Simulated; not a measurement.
# Cost against accuracy in the optics of RbS3Br (model structure), part 2 of 2

How far do the settings move the optical read-outs of RbS3Br (model structure)? The cell was made here by substitution or stacking, whether or not such a phase is known. It was built so: All Cl replaced by Br and O replaced by S in the R3m structure of RbClO3.

DFT, PBE, plane-wave PAW, default files, scalar-relativistic, independent-particle optical response without local fields.

So far, electronic dielectric constant ε∞, mean over x, y and z (by symmetry where fewer were run): step 3 (spectrum) 4.67.

## (7) Cutoff, 300 eV

The plane-wave cutoff bounds the basis of the wave functions.

Contents of input.yaml:

```yaml
crystal:
  lattice:
    - [3.7872181597, 2.186551424, 3.5377967578]
    - [-3.7872181597, 2.186551424, 3.5377967578]
    - [0.0, -4.373102848, 3.5377967578]
  atoms:
    - { symbol: Rb, position: [0.0515166263, 0.0515166263, 0.0515166263] }
    - { symbol: Br, position: [0.3671060208, 0.3671060208, 0.3671060208] }
    - { symbol: S, position: [-0.0651683147, 0.6538228338, 0.6538228338] }
    - { symbol: S, position: [0.6538228338, 0.6538228338, -0.0651683147] }
    - { symbol: S, position: [0.6538228338, -0.0651683147, 0.6538228338] }
kpoints:
  mp_grid: { grid: [4, 4, 4] }
scf:
  occupations: { method: fixed }
hamiltonian:
  xc: pbe
  pseudopotentials: { kind: paw }
basis:
  ecutwfc: 300
output:
  optics:
    e_range: [0, 30]
    de: 0.05
    sigma: 0.1
    nscf_kmesh: { grid: [6, 6, 6] }
    bands: auto
```

Command:

```sh
> dft run input.yaml --threads 2 --pin off --max-ram 5120MiB --backend cpu --events-out ev --progress --plain --runs-dir out
```

Numbers of over 12 decimals in the logs are rounded to 6 here.

The log of the run:

```text
Warning: basis.ecutwfc = 300 eV is below the records' recommended 420 eV, and the density's cutoff is lower with it unless basis.ecutrho_ratio is high enough to keep the records' density cutoff: compare with a run at a higher cutoff
[...]
Crystal: 5 atoms, lattice volume = 175.778 Å³
Basis set: ecut = 300 eV, 2073 PW (Γ)
Bands: 22, of which v1, the nominal top of the filled ones, is band 17 counted from 1 (16 counted from 0)
[...]
k-points: 13 of 64 (time reversal used)
[...]
SCF 1 converged in 10 iterations: F = -8758.182170 eV  dr2 = 6.93e-13
[...]
SCF converged after 10 iterations
Free energy (F): -8758.182170 eV
[...]
Fermi energy:    1.870685 eV
[...]
(head of the table of spectra)
# eps_inf(xx yy zz) = 5.519966 5.519966 2.970212
# eps_inf_bands = all
# eps_inf_summed_bands(xx yy zz) = 5.513104 5.513104 2.961474
# eps_inf_completed(xx yy zz) = 5.519966 5.519966 2.970212
# k_sum = mesh_cells
# eps2_relative_error = 0.0009
# eps_inf_relative_error = 0.0037
# f_sum_n_eff(xx yy zz) = 29.920327 29.920327 29.400266 of n_electrons = 34.000000
# f_sum_n_eff_momentum_only(xx yy zz) = 36.150587 36.150587 35.560325
# n_bands = 89
# n_bands_set_by = photon_energy
# valid_up_to_ev = 27.955791
# evaluated_top_ev = 55.800000
# all_electron_strengths = true
# band_completion = completed
# lanczos_steps = 6
# wanted_up_to_ev = 22.650000
# change_inside_cells = 0.0001 (estimated)
```

Wall time 22 s (2 threads of AMD EPYC 9R45, shared host); peak memory 1.2 GiB.

This step gave:

```
electronic dielectric constant ε∞, mean over x, y and z (by symmetry where fewer were run)                                                          : 4.670
absorption onset, first axis (α over 10⁴ cm⁻¹, or the direct gap if that lies higher)                                                               : 1.694 eV
main peak of Im epsilon, first axis                                                                                                                 : 5.603 eV
centre of weight of the strongest loss peak in the window                                                                                           : 20.18 eV
photocurrent from vertical transitions in a film 500 nm thick on a perfect mirror (two passes), AM1.5G, no front reflection, all carriers collected : 22.15 mA/cm²
least direct gap on the mesh                                                                                                                        : 1.637 eV
spectra valid up to                                                                                                                                 : 27.96 eV
program's estimate of the k-sum error in Im epsilon                                                                                                 : 0.09 %
electrons in the f-sum                                                                                                                              : 29.92
```

The runs together, line E ∥ x or y. Table of Im ε, E ∥ x or y by photon energy; read off at these points:

| photon energy (eV) | base run | cutoff, 300 eV |
| --- | --- | --- |
| 1.0 | 0 | 0 |
| 2.0 | 1.27 | 1.27 |
| 3.0 | 3.29 | 3.36 |
| 3.4 | 11.5 | 11.5 |
| 3.8 | 10.5 | 10.5 |
| 4.0 | 3.15 | 3.19 |
| 5.0 | 0.0337 | 0.0323 |
| 5.6 | 14.7 | 14.7 |
| 6.0 | 1.20 | 1.17 |
| 6.6 | 6.57 | 6.59 |
| 7.0 | 5.09 | 5.09 |
| 7.8 | 8.76 | 8.81 |
| 8.0 | 3.22 | 3.26 |
| 9.0 | 2.06 | 2.03 |
| 10.0 | 1.51 | 1.50 |
| 11.0 | 1.65 | 1.66 |
| 12.0 | 0.944 | 0.936 |
| 13.0 | 1.01 | 1.02 |
| 14.0 | 0.842 | 0.851 |
| 15.0 | 0.561 | 0.563 |
| 16.0 | 0.789 | 0.782 |
| 17.0 | 1.38 | 1.41 |
| 18.0 | 0.816 | 0.829 |
| 19.0 | 0.445 | 0.437 |
| 20.0 | 0.355 | 0.360 |
| 21.0 | 0.273 | 0.270 |
| 22.0 | 0.320 | 0.320 |
| 23.0 | 0.262 | 0.261 |
| 24.0 | 0.207 | 0.204 |
| 25.0 | 0.127 | - |

ε∞ stays at 4.67, the least direct gap stays at 1.64 eV, the onset stays at 1.69 eV and the main peak stays at 5.60 eV, in 74 % of the base run's time.

## (8) Sum at the mesh points, 5×5×5

How good is the plain sum over mesh points?

Changes to input.yaml since step 7:

```diff
@@ -18,4 +18,2 @@
   pseudopotentials: { kind: paw }
-basis:
-  ecutwfc: 300
 output:
@@ -25,3 +23,4 @@
     sigma: 0.1
-    nscf_kmesh: { grid: [6, 6, 6] }
+    nscf_kmesh: { grid: [5, 5, 5] }
+    kdotp_interpolation: "off"
     bands: auto
```

The log of the run:

```text
[...]
Crystal: 5 atoms, lattice volume = 175.778 Å³
Basis set: ecut = 420 eV, 3431 PW (Γ)
Bands: 22, of which v1, the nominal top of the filled ones, is band 17 counted from 1 (16 counted from 0)
[...]
k-points: 13 of 64 (time reversal used)
[...]
SCF 1 converged in 10 iterations: F = -8758.248836 eV  dr2 = 1.02e-12
[...]
SCF converged after 10 iterations
Free energy (F): -8758.248836 eV
[...]
Fermi energy:    1.871554 eV
[...]
(head of the table of spectra)
# eps_inf(xx yy zz) = 5.523049 5.523049 2.972602
# eps_inf_bands = all
# eps_inf_summed_bands(xx yy zz) = 5.516174 5.516174 2.963861
# eps_inf_completed(xx yy zz) = 5.523049 5.523049 2.972602
# k_sum = mesh_points (output.optics.kdotp_interpolation: off)
# eps_inf_relative_error = 0.0002
# f_sum_n_eff(xx yy zz) = 29.916174 29.916174 29.407543 of n_electrons = 34.000000
# f_sum_n_eff_momentum_only(xx yy zz) = 36.174277 36.174277 35.584524
# n_bands = 89
# n_bands_set_by = photon_energy
# valid_up_to_ev = 28.073476
# evaluated_top_ev = 55.350000
# all_electron_strengths = true
# band_completion = completed
# lanczos_steps = 8
# wanted_up_to_ev = 22.550000
```

Run time: 9.1 s. Hardware: 2 threads; peak memory 0.6 GiB; 17 s of CPU time.

Read-outs, printed or worked out from the files:

| Property | Result |
| --- | --- |
| electronic dielectric constant ε∞, mean over x, y and z (by symmetry where fewer were run) | 4.673 |
| centre of weight of the strongest loss peak in the window | 20.20 eV |
| least direct gap on the mesh | 1.679 eV |
| spectra valid up to | 28.07 eV |

The sum runs over mesh points 0.23 Å⁻¹ apart with no interpolation, so peaks are partly noise of the mesh and static values carry its error.

The Im ε, E ∥ x or y has structure finer than the step of the table below, so its rows give means over 0.5 eV, whole bins alone (the curve runs from 0 to 25.3 eV). Peaks (eV: height): base run 3.40: 11.5, 5.60: 14.7, 6.60: 6.57, 7.75: 8.79, 8.30: 5.81, 9.35: 3.57; sum at the mesh points, 5×5×5 3.45: 11.3, 5.60: 14.6, 6.55: 6.72, 7.80: 8.97, 8.30: 5.93, 9.30: 3.76.

The runs together, line E ∥ x or y. Im ε, E ∥ x or y against photon energy; means over each step:

| photon energy (eV) | base run | sum at the mesh points, 5×5×5 |
| --- | --- | --- |
| 1.0 | 0 | 0 |
| 1.5 | 0.0852 | 0.0855 |
| 2.0 | 0.828 | 0.824 |
| 2.5 | 3.02 | 3.02 |
| 3.0 | 4.03 | 4.12 |
| 3.5 | 10.2 | 10.1 |
| 4.0 | 4.94 | 4.97 |
| 4.5 | 0.188 | 0.177 |
| 5.0 | 0.0823 | 0.0782 |
| 5.5 | 7.91 | 7.92 |
| 6.0 | 2.15 | 2.19 |
| 6.5 | 4.78 | 4.74 |
| 7.0 | 4.39 | 4.45 |
| 7.5 | 3.39 | 3.28 |
| 8.0 | 5.16 | 5.15 |
| 8.5 | 3.10 | 3.21 |
| 9.0 | 2.23 | 2.22 |
| 9.5 | 2.91 | 2.83 |
| 10.0 | 1.73 | 1.86 |
| 10.5 | 2.05 | 1.95 |
| 11.0 | 1.68 | 1.71 |
| 11.5 | 1.20 | 1.20 |
| 12.0 | 1.08 | 1.05 |
| 12.5 | 1.26 | 1.28 |
| 13.0 | 1.14 | 1.13 |
| 13.5 | 0.948 | 0.964 |
| 14.0 | 0.806 | 0.763 |
| 14.5 | 0.555 | 0.583 |
| 15.0 | 0.576 | 0.557 |
| 15.5 | 0.753 | 0.763 |
| 16.0 | 0.823 | 0.820 |
| 16.5 | 1.10 | 1.12 |
| 17.0 | 1.36 | 1.37 |
| 17.5 | 1.44 | 1.45 |
| 18.0 | 0.878 | 0.849 |
| 18.5 | 1.03 | 1.04 |
| 19.0 | 0.543 | 0.551 |
| 19.5 | 0.623 | 0.601 |
| 20.0 | 0.375 | 0.403 |
| 20.5 | 0.285 | 0.270 |
| 21.0 | 0.274 | 0.275 |
| 21.5 | 0.315 | 0.323 |
| 22.0 | 0.278 | 0.268 |
| 22.5 | 0.224 | 0.220 |
| 23.0 | 0.269 | 0.277 |
| 23.5 | 0.234 | 0.236 |
| 24.0 | 0.189 | 0.183 |
| 24.5 | 0.181 | 0.182 |
| 25.0 | 0.140 | 0.139 |

ε∞ stays at 4.67, the least direct gap goes from 1.64 to 1.68 eV and the centre of weight of the strongest loss peak stays at 20.2 eV, in 31 % of the base run's time.

## (9) Cost and result

Missteps, static runs and runs along another axis are left out of this table.

Times are for 2 threads of AMD EPYC 9R45, shared host. The runs compared:

| no. | run | least direct gap on the mesh (eV) | electronic dielectric constant ε∞, mean over x, y and z (by symmetry where fewer were run) | centre of weight of the strongest loss peak in the window (eV) | time | memory (GiB) |
| --- | --- | --- | --- | --- | --- | --- |
| 1 | spectrum | 1.636 | 4.673 | 20.19 | 29 s | 1.3 |
| 2 | volume, -4 % | 1.706 | 4.717 | 20.47 | 29 s | 1.3 |
| 3 | norm-conserving files | 1.619 | 4.688 | 20.25 | 53 s | 1.8 |
| 4 | cutoff, 300 eV | 1.637 | 4.670 | 20.18 | 22 s | 1.2 |
| 5 | sum at the mesh points, 5×5×5 (k not converged) | 1.679 | 4.673 | 20.20 | 9.1 s | 0.60 |

## (10) Summary of results

* electronic dielectric constant ε∞, mean over x, y and z (by symmetry where fewer were run) (independent particles): 4.67
* absorption onset, first axis (α over 10⁴ cm⁻¹, or the direct gap if that lies higher): 1.69 eV
* main peak of Im epsilon, first axis: 5.60 eV
* centre of weight of the strongest loss peak in the window, first axis: 20.2 eV
* photocurrent from vertical transitions in a film 500 nm thick on a perfect mirror (two passes), AM1.5G, no front reflection, all carriers collected: 22.2 mA/cm²

**Reading.** ε∞ changes by under 1 % in “volume, -4 %”, “norm-conserving files”, “cutoff, 300 eV” and “sum at the mesh points, 5×5×5”. The absorption coefficient passes 10⁴ cm⁻¹ at 1.69 eV, inside the visible range. Across the runs of step 9 the least direct gap on the mesh runs from 1.62 eV (norm-conserving files) to 1.71 eV (volume, -4 %), while the wall time spans a factor of 5.8. Excitons and phonon-assisted transitions are missing, and so are local fields; PBE gaps are as a rule too small, which pulls the onset down and ε∞ up. In the base run ε includes the program's bounded estimate of what the bands above those summed add.

[Logs are printed without paths, hosts, clocks, repeated set-up lines and the standing remarks that a program may print on its own settings, such as how far it seeks lower states.]

[Hosts, paths, dates, database ids (printed as entryN), source tags and the programs' standing remarks are cut or masked in the printed files.]
